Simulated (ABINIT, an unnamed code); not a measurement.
# BaO (Fm-3m): Raman and infrared activity, part 2 of 3

Wanted: vibrational spectra of BaO (Fm-3m) from linear and non-linear response.

ABINIT 10.8.3; DFT LDA, scalar-relativistic, plane waves, PseudoDojo norm-conserving pseudopotentials.

So far. Step 3 (Ground state): The cell stands at -0.47 GPa: the relaxation ran with a smoothed and higher cutoff and on another k mesh. Step 5 (Linear response at Γ): The acoustic modes at Γ come out as far as 1.9 cm⁻¹ from zero, where they should vanish, a small numerical error; the Born charges miss their sum rule by 8.2e-4 e, which is good. The relaxed cell has a = 5.452 Å (conventional setting).

The database entry behind the starting cell differs from later determinations by our own check (0.1 to 0.3 % short, probably kX units), so it need not match the best structure at ambient conditions.

## (6) Modes with the sum rule

anaddb reads the merged derivatives, imposes the acoustic sum rule and charge neutrality, and adds the LO-TO term along chosen directions.

The input, anaddb.abi:

```
ddb_filepath "gamma_DDB"
output_file "anaddb.abo"
outdata_prefix "anaddb"
asr 1
chneut 1
enunit 2
eivec 1
nph1l 1
qph1l 0.0 0.0 0.0 1.0
dieflag 1
nph2l 3
qph2l 
    1.0 0.0 0.0 0.0
    0.0 0.0 1.0 0.0
    1.0 1.0 1.0 0.0
nlflag 1
ramansr 1
alphon 1
prtmbm 1
```

The input, mrgddb.in:

```
gamma_DDB
merged
3
dfpt_gammao_DS2_DDB
dfpt_gammao_DS3_DDB
gso_DDB
```

Run with:

```bash
$ mrgddb < mrgddb.in > mrgddb.log
$ OMP_NUM_THREADS=1 anaddb anaddb.abi > anaddb.log
```

anaddb.abo, the main output file:

```text
[banners, grids, parts of the stress and lines that vanish by symmetry left out]
-outvars_anaddb: echo values of input variables ----------------------

 Flags :
[...]
Dielectric Tensor and Effective Charges
[...]
Effective charge tensors after
[...]
1          1       -0.000000000       -0.000000000       -0.000000000
[...]
1          2       -0.000000000       -0.000000000       -0.000000000
[...]
1          3       -0.000000000       -0.000000000       -0.000000000
[...]
2          1       -0.000000000       -0.000000000       -0.000000000
[...]
2          2       -0.000000000       -0.000000000       -0.000000000
[...]
2          3       -0.000000000       -0.000000000       -0.000000000
[...]
Phonon wavevector (reduced coordinates) :  0.00000  0.00000  0.00000
 Phonon energies in Hartree :
[...]
Phonon energies in meV     :
-  0.000000E+00  0.000000E+00  0.000000E+00  1.216045E+01  1.216045E+01
-  1.216045E+01
 Phonon frequencies in cm-1    :
-  0.000000E+00  0.000000E+00  0.000000E+00  9.808067E+01  9.808067E+01
-  9.808067E+01
 Phonon frequencies in Thz     :
-  0.000000E+00  0.000000E+00  0.000000E+00  2.940385E+00  2.940385E+00
-  2.940385E+00
 Phonon energies in Kelvin  :
-  0.000000E+00  0.000000E+00  0.000000E+00  1.411162E+02  1.411162E+02
-  1.411162E+02
[...]
-  1  0.00000000E+00  0.00000000E+00 -1.89152262E-03
-     0.00000000E+00  0.00000000E+00  0.00000000E+00
-  2  0.00000000E+00  0.00000000E+00 -1.89152010E-03
-     0.00000000E+00  0.00000000E+00  0.00000000E+00
[...]
-  1  0.00000000E+00  1.89152262E-03  0.00000000E+00
-     0.00000000E+00  0.00000000E+00  0.00000000E+00
-  2  0.00000000E+00  1.89152010E-03  0.00000000E+00
-     0.00000000E+00  0.00000000E+00  0.00000000E+00
[...]
-  1  1.89152262E-03  0.00000000E+00  0.00000000E+00
-     0.00000000E+00  0.00000000E+00  0.00000000E+00
-  2  1.89152010E-03  0.00000000E+00  0.00000000E+00
-     0.00000000E+00  0.00000000E+00  0.00000000E+00
[...]
-  1  0.00000000E+00  0.00000000E+00 -6.45631696E-04
-     0.00000000E+00  0.00000000E+00  0.00000000E+00
-  2  0.00000000E+00  0.00000000E+00  5.54163169E-03
-     0.00000000E+00  0.00000000E+00  0.00000000E+00
[...]
-  1  0.00000000E+00 -6.45631696E-04  0.00000000E+00
-     0.00000000E+00  0.00000000E+00  0.00000000E+00
-  2  0.00000000E+00  5.54163169E-03  0.00000000E+00
-     0.00000000E+00  0.00000000E+00  0.00000000E+00
[...]
-  1  6.45631696E-04  0.00000000E+00  0.00000000E+00
-     0.00000000E+00  0.00000000E+00  0.00000000E+00
-  2 -5.54163169E-03  0.00000000E+00  0.00000000E+00
-     0.00000000E+00  0.00000000E+00  0.00000000E+00
[...]
-     1          0.000000    -0.000000    -0.000003     0.000003
-     2         -0.000000     0.000003     0.000000     0.000003
-     3          0.000003    -0.000000     0.000000     0.000003
-     4         -0.000000    -0.000000    -3.100433     3.100433
-     5         -0.000000    -3.100433     0.000000     3.100433
-     6          3.100433     0.000000    -0.000000     3.100433
[...]
-   1     Real    0.0000E+00  0.0000E+00  0.0000E+00  0.0000E+00  0.0000E+00  0.0000E+00  0.0000E+00
[...]
-   2     Real    0.0000E+00  0.0000E+00  0.0000E+00  0.0000E+00  0.0000E+00  0.0000E+00  0.0000E+00
[...]
-   3     Real    0.0000E+00  0.0000E+00  0.0000E+00  0.0000E+00  0.0000E+00  0.0000E+00  0.0000E+00
[...]
-   4     Real    0.0000E+00  0.0000E+00  2.9921E-04  0.0000E+00  0.0000E+00  0.0000E+00  2.9921E-04
[...]
-   5     Real    0.0000E+00  2.9921E-04  0.0000E+00  0.0000E+00  0.0000E+00  0.0000E+00  2.9921E-04
[...]
-   6     Real    2.9921E-04  0.0000E+00  0.0000E+00  0.0000E+00  0.0000E+00  0.0000E+00  2.9921E-04
[...]
-         0.000000000       0.000000000       0.000000000
-         0.000000000       0.000000000       0.000000000
[...]
Phonon at Gamma, with non-analyticity in the
[...]
Phonon energies in Hartree :
[...]
Phonon energies in meV     :
-  0.000000E+00  0.000000E+00  0.000000E+00  1.216045E+01  1.216045E+01
-  5.002569E+01
 Phonon frequencies in cm-1    :
-  0.000000E+00  0.000000E+00  0.000000E+00  9.808067E+01  9.808067E+01
-  4.034844E+02
 Phonon frequencies in Thz     :
-  0.000000E+00  0.000000E+00  0.000000E+00  2.940385E+00  2.940385E+00
-  1.209616E+01
 Phonon energies in Kelvin  :
-  0.000000E+00  0.000000E+00  0.000000E+00  1.411162E+02  1.411162E+02
-  5.805240E+02
[...]
-  1  0.00000000E+00  0.00000000E+00 -1.89152262E-03
[...]
-  2  0.00000000E+00  0.00000000E+00 -1.89152010E-03
[...]
Phonon at Gamma, with non-analyticity in the
[...]
Phonon energies in Hartree :
[...]
Phonon energies in meV     :
-  0.000000E+00  0.000000E+00  0.000000E+00  1.216045E+01  1.216045E+01
-  5.002569E+01
 Phonon frequencies in cm-1    :
-  0.000000E+00  0.000000E+00  0.000000E+00  9.808067E+01  9.808067E+01
-  4.034844E+02
 Phonon frequencies in Thz     :
-  0.000000E+00  0.000000E+00  0.000000E+00  2.940385E+00  2.940385E+00
-  1.209616E+01
 Phonon energies in Kelvin  :
-  0.000000E+00  0.000000E+00  0.000000E+00  1.411162E+02  1.411162E+02
-  5.805240E+02
[...]
Phonon at Gamma, with non-analyticity in the
[...]
Phonon energies in Hartree :
[...]
Phonon energies in meV     :
-  0.000000E+00  0.000000E+00  0.000000E+00  1.216045E+01  1.216045E+01
-  5.002569E+01
 Phonon frequencies in cm-1    :
-  0.000000E+00  0.000000E+00  0.000000E+00  9.808067E+01  9.808067E+01
-  4.034844E+02
 Phonon frequencies in Thz     :
-  0.000000E+00  0.000000E+00  0.000000E+00  2.940385E+00  2.940385E+00
-  1.209616E+01
 Phonon energies in Kelvin  :
-  0.000000E+00  0.000000E+00  0.000000E+00  1.411162E+02  1.411162E+02
-  5.805240E+02
[...]
-  1  3.58756523E-06 -1.89148882E-03 -1.07098631E-05
[...]
-  2  3.58676655E-06 -1.89148709E-03 -1.07106428E-05
[...]
-  1  1.89151725E-03  3.57220835E-06  2.69237142E-06
[...]
-  2  1.89151552E-03  3.57299714E-06  2.69316138E-06
[...]
-  1  8.19183424E-05  4.10025509E-04 -4.91943852E-04
[...]
-  2 -7.03127318E-04 -3.51935999E-03  4.22248731E-03
[...]
-  1  5.20752253E-04 -3.31319492E-04 -1.89432761E-04
[...]
-  2 -4.46975762E-03  2.84380493E-03  1.62595269E-03
[...]
-         0.000000000       0.000000000       0.000000000
-         0.000000000       0.000000000       0.000000000
[...]
-         0.000000000       0.000000000       0.000000000
-         0.000000000       0.000000000       0.000000000
-         0.000000000       0.000000000       0.000000000
[...]
-         0.000000000       0.000000000       0.000000000
-         0.000000000       0.000000000       0.000000000
-         0.000000000       0.000000000       0.000000000
[...]
Direction                     Dielectric constant
[...]
0.00000   0.00000   1.00000     73.17919483
   1.00000   1.00000   1.00000     73.17919483
-
```

Read from the output:

| Item | Value |
| --- | --- |
| highest optical zone-centre mode (no LO-TO term) | 98.08 cm⁻¹ |
| lowest optical zone-centre mode | 98.08 cm⁻¹ |
| mean static dielectric constant | 73.18 |
| highest mode moved by the LO-TO term | 403.5 cm⁻¹ |

No LO-TO term; unit eigenvectors of the mass-weighted matrix, from anaddb's displacements. Modes at Γ, with each element's share of the kinetic energy:

```
mode  frequency (cm⁻¹)  symmetry  Ba %  O %
   1               0.0  acoustic    90   10
   2               0.0  acoustic    90   10
   3               0.0  acoustic    90   10
   4              98.1       T1u    10   90
   5              98.1       T1u    10   90
   6              98.1       T1u    10   90
```

Displacements in mode 4 (98.1 cm⁻¹), the largest set to 1:
```
Ba1  0.00  0.00 -0.12
O2   0.00  0.00  1.00
```

Trace of the oscillator strength, degenerate modes summed. Lines of the infrared spectrum (strongest = 100):

```
position (cm⁻¹)  lines merged  IR intensity, relative
             98             3                     100
```

Static dielectric tensor (ions relaxed, fixed cell):

```
73.18  0.00  0.00
 0.00 73.18  0.00
 0.00  0.00 73.18
```

The rule moves no optical mode by more than 0.2 cm⁻¹.

[end of part 2 of 3]

[Host names and launcher messages were left out of these logs when they were recorded.]

[Logs are printed without paths, hosts, clocks, repeated set-up lines and the standing remarks that a program may print on its own settings, such as how far it seeks lower states.]

[Hosts, paths, dates, database ids (printed as entryN), source tags and the programs' standing remarks are cut or masked in the printed files.]
